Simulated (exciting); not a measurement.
## O K-edge absorption of KClO3, all-electron BSE

Wanted: the near-edge spectrum and the bound core excitons at the O K edge of KClO3.

Calculated with exciting sodium; X-ray absorption, core-level Bethe-Salpeter equation, exchange and statically screened direct term, Tamm-Dancoff, all-electron LAPW+lo PBEsol.

This is a report of a sequence of runs, with most program output left out.

## (1) The structure

Symmetry: R3m, No. 160, trigonal system. Conventional cell: a = 5.824 Å, b = 5.824 Å, c = 9.105 Å, α = 90.00°, β = 90.00°, γ = 120.00°. K has 9 O at 2.92 to 3.06 Å nearest. Nearest to Cl lie 3 O at 1.51 Å. O has 1 Cl at 1.51 Å and 3 K at 2.92 to 3.06 Å nearest. Farther neighbours and most contacts between anions are not listed.

Coordinates:

```xyz
5
Lattice="2.9120 1.6812 3.0349 -2.9120 1.6812 3.0349 0.0000 -3.3625 3.0349" Properties=species:S:1:pos:R:3 pbc="T T T"
K     0.0000    0.0000    8.9359
Cl    0.0000    0.0000    4.4534
O     0.0000   -1.3992    5.0208
O    -1.2117    0.6996    5.0208
O     1.2117    0.6996    5.0208
```

Differences between curves are given as r.m.s. difference over r.m.s. height.

## (2) Ground state

The species files are the program's own, with muffin-tin radii set in the input.

The input, input.xml:

```
<input>
  <title>KClO3</title>
  <structure speciespath="." autormt="false" epslat="1.0e-5">
    <crystal>
      <basevect>5.5028979691 3.1770996238 5.7351362421</basevect>
      <basevect>-5.5028979691 3.1770996238 5.7351362421</basevect>
      <basevect>0.0000000000 -6.3541992476 5.7351362421</basevect>
    </crystal>
    <species speciesfile="K.xml" rmt="2.100">
      <atom coord="0.9814630000 0.9814630000 0.9814630000"/>
    </species>
    <species speciesfile="Cl.xml" rmt="1.384">
      <atom coord="0.4891360000 0.4891360000 0.4891360000"/>
    </species>
    <species speciesfile="O.xml" rmt="1.384">
      <atom coord="0.4127520000 0.4127520000 0.8288610000"/>
      <atom coord="0.4127520000 0.8288610000 0.4127520000"/>
      <atom coord="0.8288610000 0.4127520000 0.4127520000"/>
    </species>
  </structure>
  <groundstate do="fromscratch" xctype="GGA_PBE_SOL" ngridk="3 3 3" rgkmax="7" gmaxvr="14" nempty="8" swidth="0.001" maxscl="100" epsengy="1e-5"/>
</input>
```

Command:

```bash
OMP_NUM_THREADS=1 mpirun -n 2 exciting
```

The job ended after 4.6 min (2 MPI ranks of Arm Neoverse V1, shared host).

The mesh shows a gap of 5.58 eV. Core levels (Dirac, from the valence top):

```csv
atom,level,energy (eV)
K,1s1/2,-3508.9
K,2s1/2,-344.9
K,2p1/2,-273.9
K,2p3/2,-271.0
Cl,1s1/2,-2745.1
Cl,2s1/2,-249.8
Cl,2p1/2,-190.3
Cl,2p3/2,-188.6
O,1s1/2,-503.0
```

## (3) A richer basis for the empty states

Each species file gets more local orbitals, built from u and its energy derivative at 0.15 Ha and u at 0.9 Ha.

input.xml is that of step 2.

The input, SPECIES.xml, added lines:

```
<lo l="L">  <!-- L = 0, 1, 2 -->
  <wf matchingOrder="0" trialEnergy="0.1500" searchE="false"/>
  <wf matchingOrder="1" trialEnergy="0.1500" searchE="false"/>
  <wf matchingOrder="0" trialEnergy="0.9000" searchE="false"/>
</lo>
```

Command:

```bash
OMP_NUM_THREADS=1 mpirun -n 2 exciting
```

The job ended after 4.9 min (2 MPI ranks).

Against the first ground state the total energy moves by -14 meV an atom and the gap by 0.00 eV.

## (4) Screening, kernels and BSE for O atom 3

The absorber has 1 Cl at 1.51 Å (terminal, site symmetry m).

input.xml, as its differences from that of step 3:

```diff
@@ -20,3 +20,20 @@
   </structure>
-  <groundstate do="fromscratch" xctype="GGA_PBE_SOL" ngridk="3 3 3" rgkmax="7" gmaxvr="14" nempty="8" swidth="0.001" maxscl="100" epsengy="1e-5"/>
+  <groundstate do="skip" xctype="GGA_PBE_SOL" ngridk="3 3 3" rgkmax="7" gmaxvr="14" nempty="8" swidth="0.001" maxscl="100" epsengy="1e-5"/>
+  <xs xstype="BSE" ngridk="3 3 3" ngridq="3 3 3" vkloff="0.097 0.273 0.493" rgkmax="7" nempty="40" gqmax="3" lmaxapwwf="5" lmaxemat="2" broad="0.01654" tevout="true">
+    <energywindow intv="18.242 19.859" points="439"/>
+    <screening screentype="full" nempty="65"/>
+    <BSE xas="true" xasspecies="3" xasatom="1" xasedge="K" bsetype="singlet" nstlxas="1 36"/>
+    <qpointset>
+      <qpoint>0 0 0</qpoint>
+    </qpointset>
+    <plan>
+      <doonly task="xsgeneigvec"/>
+      <doonly task="writepmatxs"/>
+      <doonly task="scrgeneigvec"/>
+      <doonly task="scrwritepmat"/>
+      <doonly task="screen"/>
+      <doonly task="scrcoulint"/>
+      <doonly task="exccoulint"/>
+    </plan>
+  </xs>
 </input>
```

The input, input.xml for the last start (plan only):

```
  <plan>
    <doonly task="bse"/>
  </plan>
```

Command:

```bash
OMP_NUM_THREADS=1 mpirun -n 2 exciting
OMP_NUM_THREADS=2 exciting
```

Wall time 19 min (2 MPI ranks).

Wall time by task: xsgeneigvec 51 s, writepmatxs 7.2 s, scrgeneigvec 52 s, scrwritepmat 7.4 s, screen 3.3 min, scrcoulint 4.7 min, exccoulint 9 min, bse 7.3 s.

The O K spectrum of O atom 3 (energy from the Kohn–Sham onset, core level to the lowest empty state found on the meshes used, 508.15 eV; the shifted mesh sets it, since it comes nearer the band minimum than the ground-state mesh; Im ε scaled to the maximum of the singlet run; cut below the end of the band set):

```csv
E (eV),isotropic,ε ⊥ c,ε ∥ c
-8.5,0.02,0.02,0.02
-8.0,0.03,0.03,0.02
-7.5,0.04,0.04,0.03
-7.0,0.05,0.06,0.04
-6.5,0.08,0.09,0.06
-6.0,0.15,0.17,0.11
-5.5,0.33,0.37,0.24
-5.0,0.86,0.97,0.64
-4.5,0.80,0.94,0.52
-4.0,0.68,0.86,0.32
-3.5,0.58,0.62,0.50
-3.0,0.36,0.36,0.36
-2.5,0.17,0.17,0.16
-2.0,0.11,0.11,0.12
-1.5,0.13,0.12,0.17
-1.0,0.16,0.15,0.20
-0.5,0.17,0.16,0.18
0.0,0.20,0.18,0.23
0.5,0.18,0.18,0.19
1.0,0.16,0.16,0.14
1.5,0.19,0.21,0.15
2.0,0.25,0.29,0.18
2.5,0.24,0.26,0.19
3.0,0.26,0.29,0.21
3.5,0.20,0.21,0.19
4.0,0.15,0.14,0.15
4.5,0.17,0.16,0.20
5.0,0.24,0.22,0.29
5.5,0.23,0.22,0.24
6.0,0.17,0.17,0.19
6.5,0.15,0.14,0.17
7.0,0.14,0.12,0.18
7.5,0.16,0.12,0.23
8.0,0.15,0.11,0.21
8.5,0.12,0.10,0.15
9.0,0.11,0.09,0.13
9.5,0.10,0.10,0.12
10.0,0.10,0.10,0.10
10.5,0.09,0.09,0.08
11.0,0.09,0.09,0.07
11.5,0.10,0.11,0.07
12.0,0.10,0.12,0.07
12.5,0.10,0.12,0.07
13.0,0.11,0.12,0.08
13.5,0.11,0.13,0.08
14.0,0.12,0.13,0.11
14.5,0.13,0.13,0.14
15.0,0.13,0.12,0.14
15.5,0.14,0.12,0.17
16.0,0.14,0.12,0.17
16.5,0.12,0.11,0.14
17.0,0.11,0.11,0.12
17.5,0.11,0.11,0.10
18.0,0.10,0.10,0.10
18.5,0.09,0.10,0.09
19.0,0.09,0.10,0.09
```

Maxima (height): -4.8 eV (1.00), 0.2 eV (0.20), 2.1 eV (0.25), 3.1 eV (0.26), 5.2 eV (0.25), 7.6 eV (0.16) and 15.8 eV (0.14).

The Hamiltonian has 1944 rows. The lowest groups of eigenvalues and the brightest ones, on the scale above. Core spinors bring spin-forbidden partners, so dark means forbidden by spin or by symmetry, and the shifted mesh splits states that symmetry would keep together:

```csv
energy (eV),states within 10 meV,relative strength
-4.954,1,dark
-4.831,1,1.00
-4.074,1,dark
-4.026,1,0.40
-3.393,1,dark
-3.343,1,0.42
-1.254,2,0.057
1.985,2,0.058
2.020,2,0.023
3.050,2,0.026
```

## (5) Independent particles

input.xml, as its differences from that of step 4:

```diff
@@ -24,3 +24,3 @@
     <screening screentype="full" nempty="65"/>
-    <BSE xas="true" xasspecies="3" xasatom="1" xasedge="K" bsetype="singlet" nstlxas="1 36"/>
+    <BSE xas="true" xasspecies="3" xasatom="1" xasedge="K" bsetype="IP" nstlxas="1 36"/>
     <qpointset>
@@ -29,9 +29,3 @@
     <plan>
-      <doonly task="xsgeneigvec"/>
-      <doonly task="writepmatxs"/>
-      <doonly task="scrgeneigvec"/>
-      <doonly task="scrwritepmat"/>
-      <doonly task="screen"/>
-      <doonly task="scrcoulint"/>
-      <doonly task="exccoulint"/>
+      <doonly task="bse"/>
     </plan>
```

Command:

```bash
OMP_NUM_THREADS=2 exciting
```

Run time: 1.5 s. Hardware: 2 threads.

Maxima (height): 1.3 eV (0.60), 3.8 eV (0.22), 5.1 eV (0.29), 7.6 eV (0.19) and 9.7 eV (0.29); 1 lower ones aren't listed. Against the singlet run the r.m.s. difference is 95 %. Moving the earlier curve by +5.6 eV leaves 31 %. The highest maximum lies at 1.3 eV (0.60), against -4.8 eV (1.00).

## (6) Exchange alone

input.xml, as its differences from that of step 5:

```diff
@@ -24,3 +24,3 @@
     <screening screentype="full" nempty="65"/>
-    <BSE xas="true" xasspecies="3" xasatom="1" xasedge="K" bsetype="IP" nstlxas="1 36"/>
+    <BSE xas="true" xasspecies="3" xasatom="1" xasedge="K" bsetype="RPA" nstlxas="1 36"/>
     <qpointset>
```

Command:

```bash
OMP_NUM_THREADS=2 exciting
```

Elapsed: 9 s, on 2 threads.

Maxima (height): 1.4 eV (0.57), 3.8 eV (0.22), 5.1 eV (0.29), 7.6 eV (0.19) and 9.7 eV (0.29); 1 lower ones aren't listed. Against the independent-particle run the r.m.s. difference is 5 %.

## (7) Direct term alone

input.xml, as its differences from that of step 6:

```diff
@@ -24,3 +24,3 @@
     <screening screentype="full" nempty="65"/>
-    <BSE xas="true" xasspecies="3" xasatom="1" xasedge="K" bsetype="RPA" nstlxas="1 36"/>
+    <BSE xas="true" xasspecies="3" xasatom="1" xasedge="K" bsetype="triplet" nstlxas="1 36"/>
     <qpointset>
```

Command:

```bash
OMP_NUM_THREADS=2 exciting
```

Elapsed: 9 s, on 2 threads.

Maxima (height): -4.9 eV (1.02), -4.1 eV (0.67), 2.1 eV (0.25), 3.0 eV (0.26) and 5.2 eV (0.25); 3 lower ones aren't listed. Against the singlet run the r.m.s. difference is 10 %.

## (8) Broadening

Changed against the first singlet run: half width (eV) from 0.45 to 1.35.

input.xml, as its differences from that of step 7:

```diff
@@ -21,6 +21,6 @@
   <groundstate do="skip" xctype="GGA_PBE_SOL" ngridk="3 3 3" rgkmax="7" gmaxvr="14" nempty="8" swidth="0.001" maxscl="100" epsengy="1e-5"/>
-  <xs xstype="BSE" ngridk="3 3 3" ngridq="3 3 3" vkloff="0.097 0.273 0.493" rgkmax="7" nempty="40" gqmax="3" lmaxapwwf="5" lmaxemat="2" broad="0.01654" tevout="true">
+  <xs xstype="BSE" ngridk="3 3 3" ngridq="3 3 3" vkloff="0.097 0.273 0.493" rgkmax="7" nempty="40" gqmax="3" lmaxapwwf="5" lmaxemat="2" broad="0.04961" tevout="true">
     <energywindow intv="18.242 19.859" points="439"/>
     <screening screentype="full" nempty="65"/>
-    <BSE xas="true" xasspecies="3" xasatom="1" xasedge="K" bsetype="triplet" nstlxas="1 36"/>
+    <BSE xas="true" xasspecies="3" xasatom="1" xasedge="K" bsetype="singlet" nstlxas="1 36"/>
     <qpointset>
```

Command:

```bash
OMP_NUM_THREADS=2 exciting
```

The job ended after 9 s (2 threads).

The spectrum differs from the singlet run by 36 % r.m.s. The highest maximum lies at -4.4 eV (0.47), against -4.8 eV (1.00). Only the width of each line changes; the area stays. A table step wider than the lines misses their tops.

```csv
E (eV),first run,this run
-11.0,0.01,0.03
-10.0,0.01,0.04
-9.0,0.02,0.05
-8.0,0.03,0.08
-7.0,0.05,0.13
-6.0,0.15,0.24
-5.0,0.86,0.43
-4.0,0.68,0.46
-3.0,0.36,0.33
-2.0,0.11,0.22
-1.0,0.16,0.19
0.0,0.20,0.19
1.0,0.16,0.19
2.0,0.25,0.20
3.0,0.26,0.21
4.0,0.15,0.19
5.0,0.24,0.19
6.0,0.17,0.17
7.0,0.14,0.15
8.0,0.15,0.14
9.0,0.11,0.12
10.0,0.10,0.11
11.0,0.09,0.10
12.0,0.10,0.10
13.0,0.11,0.11
14.0,0.12,0.11
15.0,0.13,0.12
16.0,0.14,0.12
17.0,0.11,0.11
18.0,0.10,0.10
19.0,0.09,0.09
```

## (9) Local-field cutoff

Changed against the first singlet run: cutoff of the kernels (bohr⁻¹) from 3 to 1.5.

input.xml, as its differences from that of step 8:

```diff
@@ -21,3 +21,3 @@
   <groundstate do="skip" xctype="GGA_PBE_SOL" ngridk="3 3 3" rgkmax="7" gmaxvr="14" nempty="8" swidth="0.001" maxscl="100" epsengy="1e-5"/>
-  <xs xstype="BSE" ngridk="3 3 3" ngridq="3 3 3" vkloff="0.097 0.273 0.493" rgkmax="7" nempty="40" gqmax="3" lmaxapwwf="5" lmaxemat="2" broad="0.04961" tevout="true">
+  <xs xstype="BSE" ngridk="3 3 3" ngridq="3 3 3" vkloff="0.097 0.273 0.493" rgkmax="7" nempty="40" gqmax="1.5" lmaxapwwf="5" lmaxemat="2" broad="0.01654" tevout="true">
     <energywindow intv="18.242 19.859" points="439"/>
@@ -29,3 +29,6 @@
     <plan>
-      <doonly task="bse"/>
+      <doonly task="xsgeneigvec"/>
+      <doonly task="screen"/>
+      <doonly task="scrcoulint"/>
+      <doonly task="exccoulint"/>
     </plan>
```

The input, input.xml for the last start (plan only):

```
  <plan>
    <doonly task="bse"/>
  </plan>
```

Command:

```bash
OMP_NUM_THREADS=1 mpirun -n 2 exciting
OMP_NUM_THREADS=2 exciting
```

The job ended after 4.2 min (2 MPI ranks).

These settings are cheaper. The spectrum differs from the singlet run by 27 % r.m.s. Moving the earlier curve by +0.3 eV leaves 12 %. The highest maximum lies at -4.4 eV (1.05), against -4.8 eV (1.00). The first bright state moves from -4.83 to -4.48 eV. The kernels miss the short-range part of the Coulomb interaction, its components above their cutoff.

```csv
E (eV),first run,this run
-8.0,0.03,0.02
-7.0,0.05,0.04
-6.0,0.15,0.10
-5.0,0.86,0.45
-4.0,0.68,0.83
-3.0,0.36,0.41
-2.0,0.11,0.12
-1.0,0.16,0.17
0.0,0.20,0.19
1.0,0.16,0.16
2.0,0.25,0.25
3.0,0.26,0.27
4.0,0.15,0.16
5.0,0.24,0.25
6.0,0.17,0.18
7.0,0.14,0.15
8.0,0.15,0.16
9.0,0.11,0.11
10.0,0.10,0.11
11.0,0.09,0.09
12.0,0.10,0.11
13.0,0.11,0.12
14.0,0.12,0.13
15.0,0.13,0.13
16.0,0.14,0.15
17.0,0.11,0.12
18.0,0.10,0.11
19.0,0.09,0.10
```

## (10) Ground state with other settings

In this try the input is made faulty on purpose, to show what that does.

The input, input.xml:

```
<input>
  <title>KClO3</title>
  <structure speciespath="." autormt="false" epslat="1.0e-5">
    <crystal>
      <basevect>5.5028979691 3.1770996238 5.7351362421</basevect>
      <basevect>-5.5028979691 3.1770996238 5.7351362421</basevect>
      <basevect>0.0000000000 -6.3541992476 5.7351362421</basevect>
    </crystal>
    <species speciesfile="K.xml" rmt="2.100">
      <atom coord="0.9814630000 0.9814630000 0.9814630000"/>
    </species>
    <species speciesfile="Cl.xml" rmt="1.384">
      <atom coord="0.4891360000 0.4891360000 0.4891360000"/>
    </species>
    <species speciesfile="O.xml" rmt="1.384">
      <atom coord="0.4127520000 0.4127520000 0.8288610000"/>
      <atom coord="0.4127520000 0.8288610000 0.4127520000"/>
      <atom coord="0.8288610000 0.4127520000 0.4127520000"/>
    </species>
  </structure>
  <groundstate do="fromscratch" xctype="GGA_PBE_SOL" ngridk="3 3 3" rgkmax="4.5" gmaxvr="14" nempty="8" swidth="0.001" maxscl="100" epsengy="1e-5"/>
</input>
```

SPECIES.xml, added lines is that of step 3.

Command:

```bash
OMP_NUM_THREADS=1 mpirun -n 2 exciting
```

It took 39 s on 2 MPI ranks.

Against the second ground state the total energy moves by 1584 meV an atom and the gap by 0.05 eV.

## (11) Another input

input.xml, as its differences from that of step 10:

```diff
@@ -20,3 +20,20 @@
   </structure>
-  <groundstate do="fromscratch" xctype="GGA_PBE_SOL" ngridk="3 3 3" rgkmax="4.5" gmaxvr="14" nempty="8" swidth="0.001" maxscl="100" epsengy="1e-5"/>
+  <groundstate do="skip" xctype="GGA_PBE_SOL" ngridk="3 3 3" rgkmax="4.5" gmaxvr="14" nempty="8" swidth="0.001" maxscl="100" epsengy="1e-5"/>
+  <xs xstype="BSE" ngridk="3 3 3" ngridq="3 3 3" vkloff="0.097 0.273 0.493" rgkmax="4.5" nempty="40" gqmax="3" lmaxapwwf="5" lmaxemat="2" broad="0.01654" tevout="true">
+    <energywindow intv="18.278 19.895" points="439"/>
+    <screening screentype="full" nempty="65"/>
+    <BSE xas="true" xasspecies="3" xasatom="1" xasedge="K" bsetype="singlet" nstlxas="1 36"/>
+    <qpointset>
+      <qpoint>0 0 0</qpoint>
+    </qpointset>
+    <plan>
+      <doonly task="xsgeneigvec"/>
+      <doonly task="writepmatxs"/>
+      <doonly task="scrgeneigvec"/>
+      <doonly task="scrwritepmat"/>
+      <doonly task="screen"/>
+      <doonly task="scrcoulint"/>
+      <doonly task="exccoulint"/>
+    </plan>
+  </xs>
 </input>
```

The input, input.xml for the last start (plan only):

```
  <plan>
    <doonly task="bse"/>
  </plan>
```

Command:

```bash
OMP_NUM_THREADS=1 mpirun -n 2 exciting
OMP_NUM_THREADS=2 exciting
```

Wall time 14 min (2 MPI ranks).

The input has a fault: the basis cutoff rgkmax is far too low. The spectrum differs from the singlet run by 59 % r.m.s. Moving the earlier curve by +0.9 eV leaves 7 %. The highest maximum lies at -3.9 eV (1.00), against -4.8 eV (1.00). The first bright state moves from -4.83 to -3.90 eV. The lowest bare transition of this run lies at 0.93 eV, against 0.00. A small basis shifts bands and core levels against each other.

```csv
E (eV),first run,this run
-8.0,0.03,0.02
-7.0,0.05,0.03
-6.0,0.15,0.06
-5.0,0.86,0.16
-4.0,0.68,0.94
-3.0,0.36,0.64
-2.0,0.11,0.32
-1.0,0.16,0.11
0.0,0.20,0.17
1.0,0.16,0.20
2.0,0.25,0.16
3.0,0.26,0.24
4.0,0.15,0.24
5.0,0.24,0.13
6.0,0.17,0.19
7.0,0.14,0.18
8.0,0.15,0.16
9.0,0.11,0.16
10.0,0.10,0.11
11.0,0.09,0.09
12.0,0.10,0.08
13.0,0.11,0.10
14.0,0.12,0.10
15.0,0.13,0.11
16.0,0.14,0.11
17.0,0.11,0.13
18.0,0.10,0.12
19.0,0.09,0.11
```

## (12) The levels of theory side by side

```csv
level,curve passes 0.15 (eV),highest maximum (eV),its height
IP,-0.3,1.3,0.60
RPA,-0.2,1.4,0.57
direct only,-6.0,-4.9,1.02
singlet,-5.9,-4.8,1.00
```

```csv
E (eV),IP,RPA,direct only,singlet
-8.0,0.00,0.00,0.03,0.03
-7.0,0.01,0.01,0.06,0.05
-6.0,0.01,0.01,0.18,0.15
-5.0,0.01,0.01,0.99,0.86
-4.0,0.01,0.01,0.66,0.68
-3.0,0.02,0.02,0.33,0.36
-2.0,0.03,0.03,0.11,0.11
-1.0,0.07,0.06,0.16,0.16
0.0,0.30,0.26,0.20,0.20
1.0,0.58,0.55,0.16,0.16
2.0,0.52,0.54,0.25,0.25
3.0,0.21,0.21,0.26,0.26
4.0,0.22,0.22,0.14,0.15
5.0,0.28,0.29,0.24,0.24
6.0,0.16,0.16,0.17,0.17
7.0,0.18,0.18,0.14,0.14
8.0,0.18,0.18,0.14,0.15
9.0,0.20,0.20,0.10,0.11
10.0,0.26,0.26,0.10,0.10
11.0,0.21,0.21,0.08,0.09
12.0,0.16,0.17,0.10,0.10
13.0,0.14,0.14,0.11,0.11
14.0,0.14,0.14,0.12,0.12
15.0,0.13,0.13,0.12,0.13
16.0,0.15,0.15,0.14,0.14
17.0,0.16,0.16,0.11,0.11
18.0,0.20,0.20,0.10,0.10
19.0,0.21,0.21,0.09,0.09
```

## (13) What came out

```yaml
absorber_and_edge: O K, atom 3
surroundings: 1 Cl at 1.51 Å (terminal, site symmetry m)
first_bright_state: -4.83 eV from the Kohn–Sham onset, on this mesh
highest_maximum: -4.8 eV
cost_of_the_bse_run: 19 min on 2 MPI ranks of Arm Neoverse V1, shared host; the last task ran on as many threads
```

**Reading.** Is a core exciton bound? Yes on this mesh: the first bright state (over 5 % of the brightest) lies at -4.83 eV from the Kohn–Sham onset; weaker or dark states reach down to -4.95 eV. Changing the half width (eV) from 0.45 to 1.35 alters the spectrum by 36 % r.m.s. Exchange alone changes the independent-particle spectrum by 5 % r.m.s. Leaving exchange out of the full kernel changes the spectrum by 10 % r.m.s. A mesh of 27 points doesn't converge binding energies, and fine structure above the first lines is partly noise of the mesh. Exchange and the short-range direct term aren't converged in the kernel cutoff. The zero comes from the shifted mesh, which comes near the band minimum without meeting it. The Kohn–Sham onset, 508 eV, is no photon energy: the scale needs a rigid shift. No quasiparticle correction widens the gap or stretches the bands. Vibrations and energy-dependent lifetimes are left out. The structure is a Materials Project entry, computed there, and may be a hypothetical form.

[Logs are printed without paths, hosts, clocks, repeated set-up lines and the standing remarks that a program may print on its own settings, such as how far it seeks lower states.]

[Hosts, paths, dates, database ids (printed as entryN), source tags and the programs' standing remarks are cut or masked in the printed files.]
